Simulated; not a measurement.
# Phonons of Li3BrO (Pm-3m) against volume, part 2 of 2

Does Li3BrO (Pm-3m) expand much on heating, by its phonons?

DFT PBEsol, scalar-relativistic, plane waves, PAW; PAW set soft_1.

So far, highest frequency on the path or at a solved wavevector (cm⁻¹): step 2 (the dispersion) 580.

**4. Phonons at the other volume, volume ratio 0.97**

The phonons are repeated at this volume on the same k and q meshes.

Input file input.yaml:

```yaml
crystal:
  lattice:
    - [3.8963467427, 0.0, 0.0]
    - [0.0, 3.8963467427, 0.0]
    - [0.0, 0.0, 3.8963467427]
  atoms:
    - { symbol: Li, position: [0.5, 0.0, 0.0] }
    - { symbol: Li, position: [0.0, 0.5, 0.0] }
    - { symbol: Li, position: [0.0, 0.0, 0.5] }
    - { symbol: Br, position: [0.5, 0.5, 0.5] }
    - { symbol: O, position: [0.0, 0.0, 0.0] }
kpoints:
  mp_grid: { grid: [8, 8, 8] }
hamiltonian:
  xc: pbesol
  pseudopotentials: { kind: paw, paw: { folder: soft_1 }, xc_functional: pbe }
scf:
  occupations: { method: fixed }
output:
  eigenvalues: true
phonons:
  method: dfpt
  dielectric: true
  rigid_motions: translations
  qmesh: [4, 4, 4]
  temperatures: { t_max: 1000, t_step: 50 }
  qpath:
    path:
      - [[0.0, 0.0, 0.0], [0.0, 0.5, 0.0], [0.5, 0.5, 0.0], [0.0, 0.0, 0.0], [0.5, 0.5, 0.5], [0.0, 0.5, 0.0]]
      - [[0.5, 0.5, 0.5], [0.5, 0.5, 0.0]]
    npoints: 10
```

Run with:

```console
$ dft run input.yaml --threads 4 --pin off --max-ram 10240MiB --backend cpu --events-out ev --progress --plain --runs-dir out
```

Numbers of over 12 decimals in the logs are rounded to 6 here.

The program printed:

```text
[...]
Crystal: 5 atoms, lattice volume = 59.152 Å³
Basis set: ecut = 420 eV, 1189 PW (Γ), exchange–correlation on 54×54×54 points (8 copies of the dense FFT grid, shifted against one another)
Bands: 16, of which v1, the nominal top of the filled ones, is band 11 counted from 1 (10 counted from 0)
Symmetry: 48 space group operations
k-points: 170 of 512 (irreducible under 2 space group operations, time reversal used)
[...]
SCF iter   1: F=—  HF=-3913.566226 eV  |F-HF|=—  |Δ(HF+E_count)|=         —  Δρ=5.66e-2  dr2=3.77e0  ethr=3.10e-3  ⟨swp⟩=4.0  Hψ=11364  notcnv=0  defer=422
[...]
SCF iter   9: F=-3912.380117 eV  HF=-3912.380117 eV  |F-HF|=5.87e-11  |Δ(HF+E_count)|=  9.04e-10  Δρ=3.46e-7  dr2=7.17e-11  ethr=1.00e-12  ⟨swp⟩=11.9  Hψ=17059  notcnv=0
SCF 1 converged in 9 iterations: F = -3912.380117 eV  dr2 = 7.17e-11
[...]
DFPT response loops at Γ: preconditioner auto → none (the input reference at scf.mixing.eps_inf says where Resta's filter doesn't serve); β = 0.50; Broyden in place of MSR1
── the response to a field inside a basis, on 8×8×8 k-points: an SCF that follows is theirs, and a resumed run solves both again ──
Bands: 12, of which v1, the nominal top of the filled ones, is band 11 counted from 1 (10 counted from 0)
k-points: 20 of 512
[...]
Eigensolver: Dense (20 Hₖ)
SCF iter   1: F=—  HF=-3912.378635 eV  |F-HF|=—  |Δ(HF+E_count)|=         —  Δρ=2.23e-4  dr2=5.64e-6  ethr=1.00e-1
[...]
SCF iter   4: F=-3912.378636 eV  HF=-3912.378636 eV  |F-HF|=9.31e-10  |Δ(HF+E_count)|=   1.34e-7  Δρ=1.34e-6  dr2=4.84e-10  ethr=1.06e-9
SCF 1 converged in 4 iterations: F = -3912.378636 eV  dr2 = 4.84e-10
[...]
NSCF: frozen V_eff on 35 k-points
[...]
SCF converged after 9 iterations
Free energy (F): -3912.380117 eV
[...]
Internal energy: -3912.380117 eV  (E = F + TS)
E sigma→0 (E₀):  -3912.380117 eV
Fermi energy:    4.112856 eV
[...]
--- Band table (eV; the first three rows and the last of 170) ---
  k-point 0: bands = [... 7 lower, 1.0046, 3.6866, 3.6866, 3.6866, 8.8550, 10.2117, 10.2117, 15.8726, ... 1 higher]
  k-point 1: bands = [... 7 lower, 1.0921, 3.5024, 3.6020, 3.6020, 9.1443, 10.1275, 10.6934, 14.3875, ... 1 higher]
  k-point 2: bands = [... 7 lower, 1.3399, 3.1970, 3.3566, 3.3566, 9.6681, 9.9385, 12.1092, 13.2671, ... 1 higher]
  k-point 169: bands = [... 7 lower, 0.2294, 3.1312, 3.1312, 3.1312, 12.2740, 12.2740, 12.2740, 13.7278, ... 1 higher]
--- Phonons (Γ-DFPT): 4 representative perturbations + reference, on 170 of 512 k-points (Σ response iterations 13) ---
  k mesh reduced under 2 symmetry operations, with k and −k counted as one. Each operation leaves every solved perturbation unchanged. A smaller set is not considered because the run solves the response to a homogeneous field
  ASR residual: 1.751e-4 → 0.000e0 eV/Å²; symmetrization residual: 6.039e-7 eV/Å²
  ASR residual per site (eV/Å²): 1.50e-4 1.50e-4 1.50e-4 3.60e-5 1.75e-4
[...]
ε∞ (high-frequency dielectric tensor):
        3.728951    -0.000000     0.000000
       -0.000000     3.728951     0.000000
        0.000000     0.000000     3.728951
  ε⁰ (static dielectric tensor: ions relaxed, cell fixed):
       11.133071    -0.000000    -0.000000
       -0.000000    11.133071     0.000000
       -0.000000     0.000000    11.133071
  ε⁰ − ε∞ (ionic part):
        7.404119    -0.000000    -0.000000
       -0.000000     7.404119     0.000000
       -0.000000     0.000000     7.404119
  softest optical mode at Γ: 174.00 cm⁻¹; the repairs (sum rule, projections) moved no ω² at Γ by more than (2.50 cm⁻¹)²
  Born effective charges Z* (e; rows j = field, columns β = displacement):
    site 0:
         0.96769    0.00000    0.00000
         0.00000    1.20984   -0.00000
         0.00000   -0.00000    1.20984
    site 1:
         1.20984   -0.00000    0.00000
        -0.00000    0.96769   -0.00000
         0.00000    0.00000    1.20984
    site 2:
         1.20984    0.00000    0.00000
        -0.00000    1.20984   -0.00000
         0.00000    0.00000    0.96769
    site 3:
        -1.19600   -0.00000    0.00000
        -0.00000   -1.19600   -0.00000
         0.00000    0.00000   -1.19600
    site 4:
        -2.19137    0.00000    0.00000
        -0.00000   -2.19137    0.00000
         0.00000    0.00000   -2.19137
  Z* charge neutrality: 2.757e-3 e pre-enforcement
  solved inside a basis spanned on kpoints, on 8×8×8 k-points, its susceptibility summed on 12×12×12: ε∞ is read to err by 9.7e-3, Z* by 8.7e-3 e (field_mesh: kpoints solves on kpoints); Z* is corrected for what the basis lacks
  optical modes at Γ without the LO–TO term, one row a degenerate level:
      ω (cm⁻¹)  modes    IR ((D/Å)²/amu)
        174.00      3             7.9790
        265.44      3             0.0000
        364.58      3            40.5293
        503.08      3            12.0388
  optical modes at Γ + LO–TO along q̂ = [1.0000, 0.0000, 0.0000]:
      ω (cm⁻¹)  modes    IR ((D/Å)²/amu)
        174.00      2             5.3193
        200.50      1             0.3732
        265.44      3             0.0000
        364.58      2            27.0195
        456.68      1             2.3934
        503.08      2             8.0259
        602.23      1            17.4158
  optical modes at Γ + LO–TO along q̂ = [0.0000, 1.0000, 0.0000]:
      ω (cm⁻¹)  modes    IR ((D/Å)²/amu)
        174.00      2             5.3193
        200.50      1             0.3732
        265.44      3             0.0000
        364.58      2            27.0195
        456.68      1             2.3934
        503.08      2             8.0259
        602.23      1            17.4158
  optical modes at Γ + LO–TO along q̂ = [0.0000, 0.0000, 1.0000]:
      ω (cm⁻¹)  modes    IR ((D/Å)²/amu)
        174.00      2             5.3193
        200.50      1             0.3732
        265.44      3             0.0000
        364.58      2            27.0195
        456.68      1             2.3934
        503.08      2             8.0259
        602.23      1            17.4158
--- Phonons (arbitrary-q DFPT): 10 irreducible q on the 4×4×4 mesh ---
[...]
interpolated dispersion: 63 rows × 15 modes
[...]
```

The job ended after 5.9 min (4 threads of Arm Neoverse V1, shared host; peak memory 1.3 GiB).

This step gave:

```yaml
sum_rule_residual_before_enforcement: 1.75e-4 eV/Å²
miss_of_the_charge_sum_rule: 0.002757 e
estimated_error_of_the_dielectric_tensor: 0.009668
estimated_error_of_the_born_charges: 0.008710 e
highest_frequency_on_the_path_or_at_a_solved_wavevector: 603.4 cm⁻¹
mean_frequency: 304.2 cm⁻¹
debye_temperature_second_moment: 627 K
logarithmic_mean_frequency: 263.2 cm⁻¹
highest_optical_mode_at_the_zone_centre_no_lo_to_term: 503.1 cm⁻¹
lowest_optical_zone_centre_mode: 174 cm⁻¹
mean_high_frequency_dielectric_constant: 3.729
largest_born_charge_third_of_the_trace: -2.191 e
mean_static_dielectric_constant: 11.13
top_of_the_zone_centre_spectrum_with_the_field: 602.2 cm⁻¹
lowest_mode_on_the_q_mesh_acoustic_modes_at_gamma_apart: 73.81 cm⁻¹
zero_point_energy_per_atom: 56.58 meV
```

Frequencies (cm⁻¹) solved at each irreducible wavevector; negative means imaginary. Frequencies by wavevector, by row:

| q in reciprocal lattice units | star | mode 1 | mode 2 | mode 3 | mode 4 | mode 13 | mode 14 | mode 15 |
| --- | --- | --- | --- | --- | --- | --- | --- | --- |
| 0 0 0 | 1 | 0 | 0 | 0 | 174 | 503.1 | 503.1 | 503.1 |
| 0 0 0.25 | 6 | 73.8 | 73.8 | 98.3 | 180.7 | 501.2 | 501.2 | 584.4 |
| 0 0 -0.5 | 3 | 101.8 | 101.8 | 127.6 | 187.8 | 499.4 | 499.4 | 555.8 |
| 0 0.25 0.25 | 12 | 78.2 | 89.8 | 115.8 | 197.2 | 489.9 | 499.4 | 571.8 |
| 0 0.25 -0.5 | 12 | 100.6 | 101.9 | 113.6 | 211.5 | 497.7 | 520.4 | 544.7 |
| 0 -0.5 -0.5 | 3 | 99.3 | 103 | 103 | 175.2 | 493 | 496.1 | 569.4 |
| 0.25 0.25 0.25 | 8 | 97.7 | 97.7 | 111.5 | 203.7 | 460.7 | 479.5 | 576.9 |
| 0.25 0.25 -0.5 | 12 | 100.7 | 112.9 | 113.5 | 205.5 | 460.6 | 470.3 | 580.6 |
| 0.25 -0.5 -0.5 | 6 | 112.6 | 113.8 | 113.8 | 171.6 | 427.5 | 445.9 | 596.9 |
| -0.5 -0.5 -0.5 | 1 | 122.7 | 122.7 | 122.7 | 167.9 | 391.8 | 391.8 | 603.4 |

The highest optical mode at the zone centre (no LO-TO term) is 503.1 cm⁻¹, +33.2 cm⁻¹ against the base run.

**5. Relaxing at another volume, volume ratio 1.03**

The volume is scaled by 1.03 and held; symmetry leaves nothing to relax, so this is a single point. The modes can then be followed against volume.

input.yaml, the sections that differ from step 4:

```yaml
crystal:
  lattice:
    - [3.9750820314, 0.0, 0.0]
    - [0.0, 3.9750820314, 0.0]
    - [0.0, 0.0, 3.9750820314]
  atoms:
    - { symbol: Li, position: [0.5, 0.0, 0.0] }
    - { symbol: Li, position: [0.0, 0.5, 0.0] }
    - { symbol: Li, position: [0.0, 0.0, 0.5] }
    - { symbol: Br, position: [0.5, 0.5, 0.5] }
    - { symbol: O, position: [0.0, 0.0, 0.0] }
output:
  forces: true
  stress: true
  eigenvalues: true
# kpoints, hamiltonian, scf: as in step 4
# phonons: removed
```

The program printed:

```text
[...]
Crystal: 5 atoms, lattice volume = 62.811 Å³
Basis set: ecut = 420 eV, 1237 PW (Γ), exchange–correlation on 54×54×54 points (8 copies of the dense FFT grid, shifted against one another)
Bands: 16, of which v1, the nominal top of the filled ones, is band 11 counted from 1 (10 counted from 0)
Symmetry: 48 space group operations
[...]
k-points: 35 of 512
[...]
P = ⅓ Tr σ = -1.4624 GPa (-14.624 kbar)
--- Band table (eV; the first three rows and the last of 35) ---
  k-point 0: bands = [... 7 lower, 0.6480, 3.1833, 3.1833, 3.1833, 7.9306, 9.6639, 9.6639, 14.9749]
  k-point 1: bands = [... 7 lower, 0.7279, 3.0129, 3.1079, 3.1079, 8.2292, 9.5905, 10.0994, 13.6642]
  k-point 2: bands = [... 7 lower, 0.9518, 2.7292, 2.8902, 2.8902, 8.8022, 9.4246, 11.3550, 12.5795]
  k-point 34: bands = [... 7 lower, -0.0894, 2.6998, 2.6998, 2.6998, 11.5354, 11.5354, 11.5354, 12.7759]
[key lines of the parts left out:]
SCF converged after 8 iterations
Free energy (F): -3912.380939 eV
Fermi energy:    3.590723 eV
```

The job ended after 0.88 s (4 threads; peak memory 0.34 GiB).

Numbers from this step:

```yaml
pressure: -1.462 GPa
gap_on_the_k_mesh: 4.289 eV
volume_per_atom: 12.56 Å³
direct_gap_on_mesh: 4.289 eV
```

The run ends at a pressure of -1.46 GPa.

**6. Phonons at the other volume, volume ratio 1.03**

The phonons are repeated at this volume on the same k and q meshes.

input.yaml: that of step 5 with these lines changed.

```diff
@@ -19,4 +19,13 @@
 output:
-  forces: true
-  stress: true
   eigenvalues: true
+phonons:
+  method: dfpt
+  dielectric: true
+  rigid_motions: translations
+  qmesh: [4, 4, 4]
+  temperatures: { t_max: 1000, t_step: 50 }
+  qpath:
+    path:
+      - [[0.0, 0.0, 0.0], [0.0, 0.5, 0.0], [0.5, 0.5, 0.0], [0.0, 0.0, 0.0], [0.5, 0.5, 0.5], [0.0, 0.5, 0.0]]
+      - [[0.5, 0.5, 0.5], [0.5, 0.5, 0.0]]
+    npoints: 10
```

The program printed:

```text
[...]
Crystal: 5 atoms, lattice volume = 62.811 Å³
Basis set: ecut = 420 eV, 1237 PW (Γ), exchange–correlation on 54×54×54 points (8 copies of the dense FFT grid, shifted against one another)
Bands: 16, of which v1, the nominal top of the filled ones, is band 11 counted from 1 (10 counted from 0)
Symmetry: 48 space group operations
k-points: 170 of 512 (irreducible under 2 space group operations, time reversal used)
[...]
ω (cm⁻¹)  modes    IR ((D/Å)²/amu)
[...]
optical modes at Γ + LO–TO along q̂ = [0.0000, 0.0000, 1.0000]:
      ω (cm⁻¹)  modes    IR ((D/Å)²/amu)
[...]
356.55      2            28.8533
        423.37      1             0.5864
        438.57      2             4.9534
        560.98      1            19.0215
--- Phonons (arbitrary-q DFPT): 10 irreducible q on the 4×4×4 mesh ---
[...]
interpolated dispersion: 63 rows × 15 modes
[...]
[key lines of the parts left out:]
SCF converged after 9 iterations
Free energy (F): -3912.380939 eV
Fermi energy:    3.590731 eV
```

Wall time 6 min (4 threads); peak memory 1.3 GiB; 23 min of CPU time.

This step gave:

```
sum-rule residual before enforcement                    : 3.47e-4 eV/Å²
miss of the charge sum rule                             : 9.84e-6 e
highest frequency on the path or at a solved wavevector : 561 cm⁻¹
mean frequency                                          : 281.6 cm⁻¹
Debye temperature (second moment)                       : 579 K
logarithmic mean frequency                              : 243.4 cm⁻¹
highest optical mode at the zone centre (no LO-TO term) : 438.6 cm⁻¹
lowest optical zone-centre mode                         : 153.7 cm⁻¹
mean high-frequency dielectric constant                 : 3.666
largest Born charge (third of the trace)                : -2.166 e
mean static dielectric constant                         : 12.47
top of the zone-centre spectrum with the field          : 561.0 cm⁻¹
lowest mode on the q mesh (acoustic modes at Γ apart)   : 68.83 cm⁻¹
zero-point energy per atom                              : 52.38 meV
heat capacity at 300 K                                  : 21.02 J/(mol atoms K)
vibrational entropy at 300 K                            : 23.21 J/(mol atoms K)
```

The highest optical mode at the zone centre (no LO-TO term) is 438.6 cm⁻¹, -31.3 cm⁻¹ against the base run.

**7. Grüneisen parameters**

The Grüneisen parameter of a mode is minus the logarithmic change of its frequency with volume, −d ln ω / d ln V; weighted by heat capacity it gives the expansion.

This step gave:

- bulk modulus: 52.7 GPa

Phonon branches along the path, in cm⁻¹:

| point | branch 1 | branch 2 | branch 3 | branch 4 | branch 12 | branch 13 | branch 14 | branch 15 |
| --- | --- | --- | --- | --- | --- | --- | --- | --- |
| Γ | 0 | 0 | 0 | 164 | 441 | 470 | 470 | 580 |
| halfway | 71 | 71 | 94 | 172 | 447 | 468 | 468 | 566 |
| X | 97 | 97 | 122 | 181 | 457 | 466 | 466 | 546 |
| halfway | 96 | 97 | 108 | 206 | 406 | 464 | 512 | 518 |
| M | 94 | 97 | 97 | 171 | 377 | 462 | 485 | 545 |
| halfway | 74 | 86 | 110 | 190 | 429 | 466 | 476 | 550 |
| Γ | 0 | 0 | 0 | 164 | 441 | 470 | 470 | 580 |
| halfway | 93 | 93 | 106 | 194 | 428 | 428 | 472 | 550 |
| R | 117 | 117 | 117 | 164 | 375 | 375 | 375 | 580 |
| halfway | 95 | 107 | 108 | 198 | 395 | 428 | 462 | 555 |
| X | 97 | 97 | 122 | 181 | 457 | 466 | 466 | 546 |
| jump to R | 117 | 117 | 117 | 164 | 375 | 375 | 375 | 580 |
| halfway | 107 | 108 | 108 | 168 | 377 | 415 | 420 | 572 |
| M | 94 | 97 | 97 | 171 | 377 | 462 | 485 | 545 |

The same for volume x 0.97:

| point | branch 1 | branch 2 | branch 3 | branch 4 | branch 12 | branch 13 | branch 14 | branch 15 |
| --- | --- | --- | --- | --- | --- | --- | --- | --- |
| Γ | 0 | 0 | 0 | 174 | 457 | 503 | 503 | 602 |
| X | 102 | 102 | 128 | 188 | 483 | 499 | 499 | 556 |
| M | 99 | 103 | 103 | 175 | 391 | 493 | 496 | 569 |
| Γ | 0 | 0 | 0 | 174 | 457 | 503 | 503 | 602 |
| R | 123 | 123 | 123 | 168 | 389 | 392 | 392 | 603 |
| X | 102 | 102 | 128 | 188 | 483 | 499 | 499 | 556 |
| R | 123 | 123 | 123 | 168 | 389 | 392 | 392 | 603 |
| M | 99 | 103 | 103 | 175 | 391 | 493 | 496 | 569 |

The same for volume x 1.03:

| point | branch 1 | branch 2 | branch 3 | branch 4 | branch 12 | branch 13 | branch 14 | branch 15 |
| --- | --- | --- | --- | --- | --- | --- | --- | --- |
| Γ | 0 | 0 | 0 | 154 | 423 | 439 | 439 | 561 |
| X | 92 | 92 | 117 | 175 | 433 | 433 | 433 | 537 |
| M | 89 | 92 | 92 | 168 | 367 | 429 | 477 | 522 |
| Γ | 0 | 0 | 0 | 154 | 423 | 439 | 439 | 561 |
| R | 111 | 111 | 111 | 161 | 361 | 361 | 361 | 558 |
| X | 92 | 92 | 117 | 175 | 433 | 433 | 433 | 537 |
| R | 111 | 111 | 111 | 161 | 361 | 361 | 361 | 558 |
| M | 89 | 92 | 92 | 168 | 367 | 429 | 477 | 522 |

Mode Grueneisen parameter -dln(w)/dln(V), modes matched by rank; at Γ the acoustic branches take the value of a neighbouring point of the path. Mode grüneisen parameters along the path, in :

| point | branch 1 | branch 2 | branch 3 | branch 4 | branch 12 | branch 13 | branch 14 | branch 15 |
| --- | --- | --- | --- | --- | --- | --- | --- | --- |
| Γ | 0.82 | 0.82 | 1.93 | 2.07 | 1.26 | 2.29 | 2.29 | 1.18 |
| halfway | 1.17 | 1.17 | 1.64 | 1.68 | 1.43 | 2.33 | 2.33 | 0.99 |
| X | 1.63 | 1.63 | 1.49 | 1.16 | 1.84 | 2.37 | 2.37 | 0.58 |
| halfway | 1.73 | 1.83 | 1.63 | 0.90 | 2.39 | 2.40 | 0.88 | 1.32 |
| M | 1.82 | 1.97 | 1.97 | 0.73 | 1.06 | 2.32 | 0.65 | 1.45 |
| halfway | 1.92 | 1.41 | 1.55 | 1.21 | 2.47 | 2.05 | 1.33 | 1.23 |
| Γ | 2.09 | 0.87 | 1.39 | 2.07 | 1.26 | 2.29 | 2.29 | 1.18 |
| halfway | 1.67 | 1.67 | 1.73 | 1.63 | 2.46 | 2.46 | 0.52 | 1.58 |
| R | 1.62 | 1.62 | 1.62 | 0.74 | 1.26 | 1.36 | 1.36 | 1.31 |
| halfway | 1.91 | 1.71 | 1.67 | 1.29 | 2.45 | 2.44 | 0.57 | 1.51 |
| X | 1.63 | 1.63 | 1.49 | 1.16 | 1.84 | 2.37 | 2.37 | 0.58 |
| jump to R | 1.62 | 1.62 | 1.62 | 0.74 | 1.26 | 1.36 | 1.36 | 1.31 |
| halfway | 1.76 | 1.76 | 1.76 | 0.73 | 1.09 | 1.74 | 1.27 | 1.40 |
| M | 1.82 | 1.97 | 1.97 | 0.73 | 1.06 | 2.32 | 0.65 | 1.45 |

(dS/dlnV)/C_V. Table of thermodynamic Grueneisen parameter by temperature:

| temperature (K) | thermodynamic Grueneisen parameter |
| --- | --- |
| 50 | 1.57 |
| 100 | 1.38 |
| 150 | 1.32 |
| 200 | 1.30 |
| 250 | 1.3 |
| 300 | 1.30 |
| 350 | 1.30 |
| 400 | 1.30 |
| 450 | 1.30 |
| 500 | 1.30 |
| 550 | 1.30 |
| 600 | 1.30 |
| 650 | 1.3 |
| 700 | 1.3 |
| 750 | 1.3 |
| 800 | 1.3 |
| 850 | 1.3 |
| 900 | 1.3 |
| 950 | 1.30 |
| 1000 | 1.3 |

Gamma C_V/(B V) at the static volume. Table of volume expansion by temperature:

| temperature (K) | volume expansion (1e-6/K) |
| --- | --- |
| 50 | 13.7 |
| 100 | 32.3 |
| 150 | 47.3 |
| 200 | 57.9 |
| 250 | 65.0 |
| 300 | 69.7 |
| 350 | 72.9 |
| 400 | 75.2 |
| 450 | 76.8 |
| 500 | 78.0 |
| 550 | 79.0 |
| 600 | 79.7 |
| 650 | 80.3 |
| 700 | 80.8 |
| 750 | 81.1 |
| 800 | 81.4 |
| 850 | 81.7 |
| 900 | 81.9 |
| 950 | 82.1 |
| 1000 | 82.3 |

**8. What came out**

```
bulk modulus                               : 52.7 GPa
gap deformation potential                  : -0.935 eV
thermodynamic Grüneisen parameter at 300 K : 1.299
volume expansion at 300 K, estimated       : 69.69 × 10⁻⁶ K⁻¹
```

By this estimate the volume grows by 69.7 × 10⁻⁶ per kelvin at 300 K. Without the field, the highest optical mode at Γ goes from 503 to 439 cm⁻¹ as the cell grows, a Grüneisen parameter of 2.29. Mode parameters on the path run from 0.29 to 2.6, with a median of 1.3. Branches are matched by rank, so values near crossings are rough. The expansion is the Grüneisen estimate at the static volume, with the static bulk modulus. The PAW files were made for PBE and serve the other functionals too.

[Logs are printed without paths, hosts, clocks, repeated set-up lines and the standing remarks that a program may print on its own settings, such as how far it seeks lower states.]

[Hosts, paths, dates, database ids (printed as entryN), source tags and the programs' standing remarks are cut or masked in the printed files.]
